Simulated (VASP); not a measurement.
# Loss of hybrid-functional gap opening in zinc-blende GaN when long-range exchange is screened away

## What is wanted

Two hybrid functionals with the same share of exact exchange give different band gaps for the same crystal. Before either gap enters a band-offset or device model, it helps to know how much of the difference comes merely from cutting off exchange at long range. This memo estimates that loss for the step from a global hybrid (PBE0) to the screened hybrid HSE06.

The material is cubic, zinc-blende GaN, whose gap is direct at the zone centre. Most GaN devices use the wurtzite form, and the gaps below should not be carried over to it. Starting structures of one or more of the runs came from the Materials Project.

| quantity | symbol | value | unit | origin |
| --- | --- | --- | --- | --- |
| k-point mesh of the calculation | k | 6×6×6 | – | setting of the run |
| k-point mesh of the PBE run | k_0 | 8×8×8 | – | setting of the run |
| band edges (direct gap): valence top, conduction bottom (fractional k) | k_v, k_c | (0, 0, 0), (0, 0, 0) | – | computed [1] |
| PBE gap | E_g(0) | 1.724 | eV | computed [1] |
| share of exact exchange in the global hybrid | α_g | 0.25 | – | setting of the run |
| gap of that global hybrid | E_g(α_g) | 3.681 | eV | computed [2] |
| share of short-range exact exchange in HSE | α | 0.25 | – | setting of the run |
| range parameter of HSE06 | ω_6 | 0.2 | 1/Å | setting of the run |
| computed HSE06 gap, used from here on to size the hole | E_g^HSE06 | 2.997 | eV | computed [3] |
| electronic dielectric constant, mean (field response) | ε_∞ | 5.884 | – | computed [4] |
| functional and k mesh of the field response | k_ε | LDA, 12×12×12 | – | setting of the run |

[1] Computed: VASP 6.6.1, plane waves and PAW, Kohn-Sham DFT, PBE.

[2] Computed: VASP 6.6.1, plane waves and PAW, Kohn-Sham DFT, PBE0.

[3] Computed: VASP 6.6.1, plane waves and PAW, Kohn-Sham DFT, HSE06.

[4] Computed: VASP 6.6.1, plane waves and PAW, Kohn-Sham DFT, LDA.

Constants: e^2/4πε_0 = 14.4 eV Å; a_B = 0.52918 Å.

## The model

In generalised Kohn-Sham theory the gap is close to linear in the share α of exact exchange:

E_g(α) ≈ E_g(0) + α · dE_g/dα

HSE divides the Coulomb interaction into a short-range and a long-range part,

1/r = erfc(ωr)/r + erf(ωr)/r

and keeps exact exchange only for the first. Where ωr ≪ 1, the second part is nearly a constant:

erf(ωr)/r → c = 2ω/√π

A constant interaction gives the exchange operator −c(e²/4πε₀)ρ(r,r′). The one-spin density matrix ρ projects onto the filled states, so every filled level falls by c·e²/4πε₀ and the empty levels stay where they are. Removing this term from a hybrid with share α closes the gap by

L_max = α · (e²/4πε₀) · 2ω/√π

This is an upper limit if the orbitals are held fixed. All Fourier components of erf(ωr)/r are positive, so its true variation with r can only weaken the lowering of a filled level and add some lowering of an empty one.

HSE puts semilocal exchange in place of the part removed. For a constant interaction and a hole of one electron, that replacement has the same potential for all levels and leaves the gap alone. Its smaller, varying part is neglected.

If the exchange hole is a Gaussian of width σ along each axis, averaging erf(ωr)/r over it reduces the loss to

L = L_max / √(1 + 2ω²σ²)

## The working

The slope of the gap with the exchange share is

dE_g/dα = (3.681 − 1.724) eV / 0.25 = 7.828 eV

At HSE's share the global hybrid has the gap

E_g,glob = 1.724 eV + 0.25 × 7.828 eV = 3.681 eV

The two shares are equal, so this step only returns the computed PBE0 gap. The loss therefore does not rest on linearity.

The largest loss follows from the constant. The range parameter, 0.2 Å⁻¹, is about 0.11 per Bohr radius.

L_max = 0.25 × 14.4 eV Å × 2 × 0.2 Å⁻¹ / √π = 0.8124 eV

The estimated HSE06 gap is then

E_g,06 = 3.681 eV − 0.8124 eV = 2.869 eV

From here on the computed HSE06 gap is itself an input. The share of the largest loss that occurs is

q = (3.681 − 2.997) eV / 0.8124 eV = 0.842

Setting q = 1/√(1 + 2ω²σ²) gives the effective width

σ = √[(1/0.842² − 1)/2] / 0.2 Å⁻¹ = 2.3 Å

Another way to allow for screening is to keep exchange at all distances but set its share to 1/ε∞. Here the linear law is needed:

E_g,1/ε = 1.724 eV + 7.828 eV / 5.884 = 3.054 eV

| step | symbol | value | unit |
| --- | --- | --- | --- |
| slope of the gap with the share | dE_g/dα | 7.828 | eV |
| global-hybrid gap at HSE's share | E_g^glob | 3.681 | eV |
| largest loss | L_6^max | 0.8124 | eV |
| HSE06 gap with the largest loss | E_g^06 | 2.869 | eV |
| share of the largest loss that occurs | q | 0.842 | – |
| effective range of the exchange at the two edges that this implies, read as a Gaussian width | σ | 2.3 | Å |
| gap of a global hybrid with share 1/ε∞ | E_g^1/ε | 3.054 | eV |

| quantity | estimate | reference | unit | estimate less reference |
| --- | --- | --- | --- | --- |
| HSE06 gap with the largest loss, against the HSE06 calculation | 2.869 | 2.997 (a) | eV | −0.13 (−4.3 %) |

(a) Full calculation, as in [3].

## The answer and its doubt

The constant alone predicts a loss of at most 0.81 eV, about four tenths of the 1.957 eV by which the global hybrid opens the PBE gap. The computed loss is 0.684 eV, about a third of the opening. The estimated gap is only 4.3% low, but the loss, which is what the model predicts, is about 19% too large.

The miss has the sign expected of an upper limit. Its size also contains the neglected variation of the semilocal replacement and the response of the orbitals, which are not separated here. Three further causes bear on it:

- **Finite hole.** For a small width the loss falls by the fraction ω²σ². A rough width of 1 Å would remove about 4%, or 0.03 eV, which is too little to explain the whole miss.
- **Conduction edge.** The varying part of the interaction also lowers this edge, as argued above, and so reduces the loss further. The fitted 2.3 Å contains this effect. It is an effective range for both edges, not a measured width of the valence hole, and it should not be read as evidence of unusually extended valence states.
- **k-point mesh.** Unscreened exchange converges slowly, and the global hybrid was run on a 6×6×6 mesh. An error of several hundredths of an eV is conjectured; its sign is not established here.

Because σ was obtained from the HSE06 gap, putting it back into the formula would reproduce that gap by construction. The independent prediction is the upper limit, with at most a small reduction for a hole width chosen beforehand.

The 1/ε∞ hybrid lands close to HSE06, but this does not validate either gap. LDA commonly overestimates ε∞ in semiconductors, and a value 10% lower would raise the 1/ε∞ gap by roughly 0.15 eV, more than the present difference between the two.

## What would do better

The global-hybrid gap should be followed to denser k meshes with a consistent treatment of the Coulomb singularity. Evaluating the long-range exchange separately at the valence and conduction edges would then show how much of σ belongs to the hole. To choose a gap for a device model, a measurement on cubic material is needed, with allowance for spin-orbit coupling, zero-point motion and excitons, all absent from these calculations.

## The limiting input

The upper limit on the loss is proportional to both α and ω, which are fixed by the functional. The accuracy of the rest is limited by the global-hybrid gap. Any error in it passes unchanged into the estimated HSE06 gap and into the computed loss. The width is far more sensitive: raising the global-hybrid gap by 0.05 eV shortens σ by roughly 0.6 Å, and lowering it by as much lengthens σ by about the same amount.

Measured cost of this study's runs, whether or not they are used above (VASP, GaN, 2 atoms, cutoff 460 eV), all on 4 MPI ranks of AMD EPYC 9R45 (Zen 5), shared host:

| run | level | k-mesh | wall time |
| --- | --- | --- | --- |
| relaxation of atoms | LDA | 8×8×8 | 1.6 s |
| SCF and bands | PBE | 8×8×8 | 5.2 s |
| SCF and bands | HSE06 | 6×6×6 | 7.8 min |
| dielectric response | LDA | 12×12×12 | 42 s |
| SCF and bands | PBE0 | 6×6×6 | 7.6 min |
